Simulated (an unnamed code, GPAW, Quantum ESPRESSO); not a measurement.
# Angle-resolved view of monolayer T-VS2, part 2 of 8

Wanted: the bands by layer, the work function or ionisation potential, and valence spectra of monolayer T-VS2.

unnamed code, Quantum ESPRESSO 7.5 and GPAW 26.7.0; DFT, PBEsol, plane-wave PAW, default files, scalar-relativistic (the session's first sound run).

So far, work function, upper face (eV): step 3 (relaxing the atoms) 5.62.

## Step 4: Layer-resolved bands, DOS and potential (continued)

A(k,E), total, spin up over k along the path and E. Zero: Fermi level.

Values in eV⁻¹, 12 rows by 16 columns, each cell a mean:
```
1.66 0.94 0.83 1.53 1.70 0.91 0.27 0.54 1.15 1.24 1.06 0.41 0.30 0.79 1.12 1.69
0.34 0.50 0.65 0.51 0.35 0.22 0.15 0.18 0.32 0.43 0.37 0.34 0.32 0.30 0.33 0.33
2.43 2.30 1.97 1.82 1.89 1.88 1.43 1.74 1.90 1.83 1.77 1.71 1.68 1.77 2.04 2.40
0.59 0.73 1.01 1.11 1.15 1.42 2.98 1.99 1.18 0.97 0.64 0.49 0.50 1.03 0.95 0.62
0.12 0.14 0.29 0.93 1.31 2.23 1.06 1.85 2.04 1.69 1.26 1.39 1.43 0.38 0.15 0.12
0.26 0.69 0.98 0.86 1.57 0.87 0.99 0.86 1.03 0.80 1.49 1.45 1.35 1.53 0.56 0.26
2.52 2.02 1.82 1.67 1.27 1.11 1.57 1.31 1.19 1.52 1.07 1.23 1.37 1.56 2.22 2.52
0.72 1.50 1.45 1.39 0.98 1.03 0.58 0.84 1.06 0.99 1.34 1.13 1.06 1.16 1.47 0.75
2.45 1.60 1.82 1.65 1.27 0.54 0.26 0.36 0.91 1.62 1.51 1.05 0.99 1.00 1.11 2.33
0.51 0.64 0.25 0.13 0.18 0.59 0.84 0.75 0.33 0.14 0.44 0.95 0.64 0.82 1.02 0.61
0.07 0.07 0.06 0.04 0.04 0.05 0.06 0.06 0.05 0.04 0.06 0.17 0.53 0.36 0.13 0.08
0.03 0.03 0.03 0.02 0.02 0.02 0.02 0.02 0.02 0.02 0.03 0.04 0.05 0.05 0.04 0.03
```
Columns: k along the path (Å⁻¹) from 0 to 3.04; rows upwards: E (eV) from -7.7 to 2.86.

A(k,E), total, spin dn over k along the path and E. Zero: Fermi level.

Ten even steps from '0' (0.02 eV⁻¹) to '9' (4.51 eV⁻¹), each cell a mean:
```
432111355310001333320000013334
012222210000000011100000000110
111112221000000011122222222111
766554344421002455544333345667
334443333455455321111111112333
000112333336974332100000022100
000000000016562112233322310000
000000001252014311000111000000
000001234631003555421111000000
000022123323332311344322310000
012311332000100020012333353110
653224432112221234222222224566
445663132245554223222455555444
112333311320001311233211112311
132113442100000023431000000131
743454333100000123333332223347
244310000222222210012111111233
000000000000000000001221123200
000000000000000000000012210000
000000000000000000000000000000
000000000000000000000000000000
000000000000000000000000000000
```
Columns: k along the path (Å⁻¹) from 0 to 3.04; rows upwards: E (eV) from -7.7 to 2.86.

A(k,E), top over k along the path and E. Zero: Fermi level.

Values in eV⁻¹, 12 rows by 16 columns, each cell a mean:
```
0.41 0.30 0.31 0.52 0.65 0.35 0.12 0.22 0.45 0.41 0.27 0.11 0.08 0.23 0.35 0.42
0.16 0.16 0.20 0.21 0.22 0.13 0.08 0.10 0.21 0.27 0.17 0.09 0.06 0.07 0.11 0.15
0.27 0.32 0.39 0.46 0.60 0.83 0.85 0.87 0.64 0.39 0.25 0.13 0.07 0.11 0.24 0.27
0.05 0.08 0.12 0.17 0.22 0.44 1.05 0.74 0.33 0.28 0.23 0.20 0.20 0.26 0.13 0.06
0.04 0.05 0.16 0.59 0.79 0.97 0.25 0.61 1.02 0.93 0.55 0.52 0.54 0.13 0.05 0.04
0.16 0.45 0.63 0.50 0.74 0.40 0.55 0.45 0.50 0.36 0.80 0.86 0.83 0.95 0.37 0.16
1.48 1.17 1.01 0.79 0.53 0.39 0.51 0.45 0.43 0.69 0.46 0.60 0.72 0.88 1.30 1.48
0.45 0.81 0.72 0.74 0.40 0.32 0.14 0.23 0.39 0.50 0.72 0.50 0.41 0.46 0.75 0.47
1.40 0.92 0.97 0.73 0.57 0.30 0.15 0.21 0.44 0.72 0.80 0.66 0.66 0.65 0.66 1.33
0.25 0.31 0.12 0.06 0.07 0.24 0.38 0.32 0.13 0.06 0.20 0.52 0.42 0.50 0.57 0.30
0.04 0.04 0.03 0.02 0.02 0.02 0.03 0.02 0.02 0.02 0.03 0.08 0.24 0.17 0.06 0.04
0.02 0.02 0.01 0.01 0.01 0.01 0.01 0.01 0.01 0.01 0.01 0.02 0.03 0.02 0.02 0.02
```
Columns: k along the path (Å⁻¹) from 0 to 3.04; rows upwards: E (eV) from -7.7 to 2.86.

A(k,E), middle over k along the path and E. Zero: Fermi level.

Values in eV⁻¹, 12 rows by 16 columns, each cell a mean:
```
1.79 1.15 1.02 1.46 1.53 0.69 0.19 0.39 1.06 1.26 0.97 0.38 0.31 0.69 1.21 1.80
1.38 1.40 1.35 1.10 0.79 0.32 0.14 0.20 0.63 1.17 1.28 1.27 1.27 1.29 1.43 1.40
2.95 2.87 2.49 2.12 1.92 1.83 1.24 1.61 1.72 1.51 1.70 2.04 2.21 2.30 2.63 2.91
0.51 0.60 0.83 0.95 0.95 1.18 2.54 1.73 1.07 1.08 0.91 0.82 0.84 1.04 0.75 0.53
0.11 0.11 0.17 0.33 0.62 1.37 0.71 1.15 1.16 0.87 0.75 0.73 0.69 0.23 0.12 0.11
0.19 0.36 0.39 0.51 0.86 0.40 0.40 0.37 0.52 0.39 0.61 0.61 0.55 0.64 0.32 0.19
1.32 1.10 0.97 0.89 0.90 1.12 1.65 1.38 0.99 1.02 0.77 0.88 1.02 1.01 1.16 1.32
0.25 0.59 0.81 0.84 0.78 0.83 0.43 0.65 0.87 0.61 0.80 0.70 0.62 0.64 0.66 0.27
0.98 0.74 0.90 1.05 0.93 0.49 0.26 0.35 0.72 1.12 0.79 0.37 0.29 0.31 0.43 0.93
0.18 0.22 0.12 0.08 0.12 0.39 0.59 0.51 0.21 0.09 0.22 0.42 0.30 0.35 0.40 0.22
0.03 0.03 0.03 0.03 0.03 0.04 0.04 0.04 0.03 0.03 0.03 0.07 0.18 0.12 0.05 0.03
0.02 0.02 0.02 0.02 0.02 0.02 0.02 0.02 0.02 0.02 0.02 0.02 0.02 0.02 0.02 0.02
```
Columns: k along the path (Å⁻¹) from 0 to 3.04; rows upwards: E (eV) from -7.7 to 2.86.

Peaks of A(k,E) at the labelled points: for each region the eleven nearest the zero at most, each over 6 % of that point's highest, and the highest may be left out; weight and spread sum the levels within three half widths or 0.3 eV, so near peaks share levels. Peaks of the spectral function, the first 40 of 65 rows:

```
point  weight on  E (eV)  A (1/eV)  weight near the peak  rms spread of levels (eV)
    K      total   -4.74      10.5                     6                       0.08
    K      total   -3.16     5.555                     6                      0.186
    K      total    -2.8     8.369                     6                      0.186
    K      total    0.32     2.975                     3                      0.192
    K      total    0.74     5.992                     4                       0.21
    K      total     1.2     5.105                     3                      0.162
    K      total     2.6     5.639                     4                      0.119
    K      total     2.8     5.623                     4                      0.119
    K        top   -4.74     2.948                   1.7                      0.082
    K        top   -3.16     1.966                 1.797                      0.195
    K        top    -2.8     2.217                 1.797                      0.195
    K        top    0.72     0.444                 0.228                      0.152
    K        top    1.22     0.401                  0.19                      0.124
    K        top     2.6      0.78                 0.552                      0.119
    K        top     2.8     0.767                 0.552                      0.119
    K     middle   -4.76     2.147                 1.168                      0.071
    K     middle    -2.8     2.736                 1.491                      0.107
    K     middle    0.32     2.219                 2.234                      0.193
    K     middle    0.74     4.427                 2.989                      0.211
    K     middle     1.2     3.787                 2.249                      0.162
    K     middle     2.6     3.387                 2.405                      0.119
    K     middle     2.8     3.401                 2.405                      0.119
    Γ      total   -5.24     3.829                     2                      0.054
    Γ      total   -3.06     6.803                     4                      0.078
    Γ      total   -1.78     4.525                     2                      0.003
    Γ      total    -0.5     5.159                     2                          0
    Γ      total    0.16     13.19                     7                      0.066
    Γ        top   -5.24     0.948                 0.498                      0.054
    Γ        top   -3.04     0.996                 0.577                      0.078
    Γ        top   -1.78      1.34                 0.611                      0.003
    Γ        top    0.18     3.514                 1.713                      0.038
    Γ     middle   -5.24     1.479                  0.77                      0.054
    Γ     middle   -3.08     3.423                 2.025                      0.078
    Γ     middle   -1.78     0.739                 0.281                      0.003
    Γ     middle    -0.5     3.573                 1.526                          0
    Γ     middle    0.06     4.588                 2.203                      0.049
    Γ     middle    0.62     1.441                  0.69                      0.202
    M      total   -5.94     3.982                     2                      0.046
    M      total   -4.72     4.408                     2                      0.011
    M      total    -3.2     5.267                     4                      0.155
```

The DOS has structure finer than the step of the table below, so its rows give means over 1 eV, whole bins alone (the curve runs from -16.1 to 6.12 eV). Peaks (eV: height): total -12.3: 5.14, -4.7: 4.80, -3.2: 5.26, 1.0: 4.87; S 3p -4.7: 3.75, -3.2: 3.25, -2.2: 2.21, -1.5: 2.15; V 3d -3.1: 2.03, 1.0: 3.76, 3.1: 1.91; S 3s -12.3: 4.55.

* holds the states left over by the projection beside any projected weight of its own. Table of DOS by E, zero at the Fermi level; means over each step; values in states/eV/cell:

```
E (eV)   total     S 3p     V 3d     S 3s    V 4p*     V 4s
   -15  4.2e-4   7.6e-6        0   2.3e-4        0   1.7e-4
   -14   0.436   0.0140   6.7e-4    0.268  0.00138    0.152
   -13    1.49   0.0483   0.0536     1.23  0.00925    0.144
   -12    2.08   0.0342    0.163     1.84   0.0103   0.0264
   -11       0        0        0        0        0        0
   -10       0        0        0        0        0        0
    -9       0        0        0        0        0        0
    -8       0        0        0        0        0        0
    -7       0        0        0        0        0        0
    -6   0.382    0.267   0.0698  0.00582  0.00450   0.0344
    -5    2.50     1.86    0.442   0.0673   0.0521   0.0745
    -4    1.99     1.37    0.480   0.0590   0.0386   0.0408
    -3    3.69     2.30     1.23   0.0804   0.0569   0.0208
    -2    2.31     1.82    0.380   0.0516   0.0471   0.0101
    -1    1.28    0.880    0.366   0.0114   0.0239  0.00242
     0    1.88    0.399     1.42   0.0165   0.0380  0.00917
     1    3.69    0.831     2.79  0.00476   0.0354   0.0265
     2    1.10    0.328    0.693   0.0260   0.0456  0.00605
     3    2.91     1.18     1.52   0.0927    0.109  0.00786
     4   0.274   0.0953    0.150   0.0137   0.0108  0.00402
     5   0.184  0.00220  0.00166  0.00598    0.163   0.0110
```

Sums over each group's atoms; a table of it gives point samples, which can step over narrow peaks. DOS of the group against E, zero at the Fermi level; values in states/eV:

```
E (eV)  layer 2: V 3d  layer 1: S 3p  layer 3: S 3p  layer 1: S 3s  layer 3: S 3s  layer 2: V 4s
   -15              0              0              0              0              0              0
   -14         3.4e-4        0.00754        0.00754          0.163          0.163          0.204
   -13         0.0180         0.0189         0.0189          0.400          0.400          0.134
   -12          0.113         0.0110         0.0110          0.691          0.691        0.00472
   -11              0              0              0              0              0              0
   -10              0              0              0              0              0              0
    -9              0              0              0              0              0              0
    -8              0              0              0              0              0              0
    -7              0              0              0              0              0              0
    -6         0.0523         0.0982         0.0982        0.00169        0.00169         0.0272
    -5          0.367          0.684          0.684         0.0313         0.0313         0.0639
    -4          0.360          0.530          0.530         0.0205         0.0205         0.0463
    -3           1.83           1.35           1.35         0.0345         0.0345         0.0188
    -2          0.478           1.05           1.05         0.0329         0.0329         0.0180
    -1          0.297          0.299          0.299        0.00300        0.00300        0.00127
     0           1.47          0.207          0.207        0.00874        0.00874        0.00869
     1           3.53          0.498          0.498        0.00316        0.00316         0.0353
     2          0.180         0.0562         0.0562        0.00378        0.00378         6.4e-4
     3           1.64          0.706          0.706         0.0420         0.0420        0.00392
     4        0.00354        0.00107        0.00107         1.7e-4         1.7e-4         2.0e-4
     5         7.8e-4         5.3e-4         5.3e-4        0.00181        0.00181        0.00609
```

This run's widths, added to any smearing of the DOS itself: Gaussian 0.3 eV, Lorentzian 0.05 eV plus 0.08 an eV of depth. Intensity against binding energy, zero at the Fermi level; values in % of the maximum within 13 eV:

```
binding energy (eV)  21.2 eV  40.8 eV  150 eV  1486.7 eV  8047.8 eV
                 -1     1.11     1.14    1.17      0.849      0.383
                  0     31.0     45.7    34.4       11.5       2.45
                  1     30.5     27.8    29.7       17.8       4.33
                  2     58.9     43.7    55.5       40.7       11.9
                  3     97.1     97.2    97.2       55.7       15.0
                  4     47.6     40.9    46.4       31.9       10.4
                  5     47.3     36.3    45.2       34.1       11.7
                  6     11.1     8.86    10.8       8.68       3.63
                  7     2.13     2.02    2.43       2.70       1.72
                  8     1.00     1.28    1.54       2.51       2.06
                  9    0.605     1.26    1.53       3.42       3.16
                 10    0.409     1.84    2.26       6.16       5.99
                 11    0.297     4.42    5.44       16.4       16.3
                 12        -     20.3    24.9       77.1       76.9
                 13        -     16.6    21.2       68.4       68.9
                 14        -     5.69    7.54       25.4       26.0
                 15        -     1.95    2.54       8.25       8.38
                 16        -    0.938    1.20       3.71       3.73
```

Maxima picked by a test of local sharpness, so broad peaks and shoulders can be missing; peaks within 0.45 eV of a curve's cut are left out. Valence peaks, by row:

```
photon energy (eV)  binding energy (eV)  height (% of the maximum within 13 eV)  main shell  its share (%)
              21.2                 4.65                                   63.16        S 3p           71.5
              21.2                  3.1                                     100        S 3p          52.82
              21.2                 2.05                                   59.12        S 3p          72.68
              21.2                 0.25                                   49.77        V 3d          83.22
              40.8                 12.4                                   25.93        S 3s          71.12
              40.8                 4.65                                   47.77        V 3d          63.61
              40.8                  3.1                                     100        V 3d          80.04
              40.8                    2                                   43.81        V 3d          63.12
              40.8                 0.25                                   73.71        V 3d          95.49
               150                 12.4                                   32.01        S 3s          82.04
               150                 4.65                                   60.11        S 3p          62.79
               150                  3.1                                     100        V 3d          54.36
               150                    2                                   55.73        S 3p          64.13
               150                 0.25                                   55.26        V 3d          86.51
              1487                 12.4                                     100        S 3s          97.13
              1487                 4.65                                   45.27        S 3p          75.27
              1487                  3.1                                   57.14        S 3p          69.77
              1487                 2.05                                   41.03        S 3p          79.03
              1487                 0.25                                   18.45        V 3d          55.44
              8048                 12.4                                     100        S 3s          98.14
              8048                  4.6                                   14.93        S 3p          49.48
              8048                  3.1                                   15.18        S 3p          57.48
              8048                  2.1                                   12.02        S 3p          58.86
```

From the Fermi level. The planar mean, electrostatic potential by z:

```
z (Å)  planar mean, electrostatic potential (eV)
    0                                       5.62
    1                                       5.62
    2                                       5.62
    3                                       5.61
    4                                       5.61
    5                                       5.60
    6                                       5.21
    7                                      -3.08
    8                                      -7.01
    9                                      -9.15
   10                                      -7.44
   11                                     -0.474
   12                                       5.36
   13                                       5.60
   14                                       5.61
   15                                       5.61
   16                                       5.62
   17                                       5.62
```

Run time: 8.2 s on 4 threads of AMD EPYC 9R14 (Zen 4), shared host (unnamed code, SCF, states at listed k-points, fields at the nuclei and DOS, PBEsol, spin-polarised, VS2, 3 atoms, k-mesh 12×12×1, cutoff 420 eV).

(Part 2 of 8 ends here.)

[Logs are printed without paths, hosts, clocks, repeated set-up lines and the standing remarks that a program may print on its own settings, such as how far it seeks lower states.]

[Hosts, paths, dates, database ids (printed as entryN), source tags and the programs' standing remarks are cut or masked in the printed files.]

[Maps of the electrostatic potential energy from the unnamed code leave out the sawtooth potential of an applied field or a dipole correction, so their vacuum need not be flat; work functions include it.]
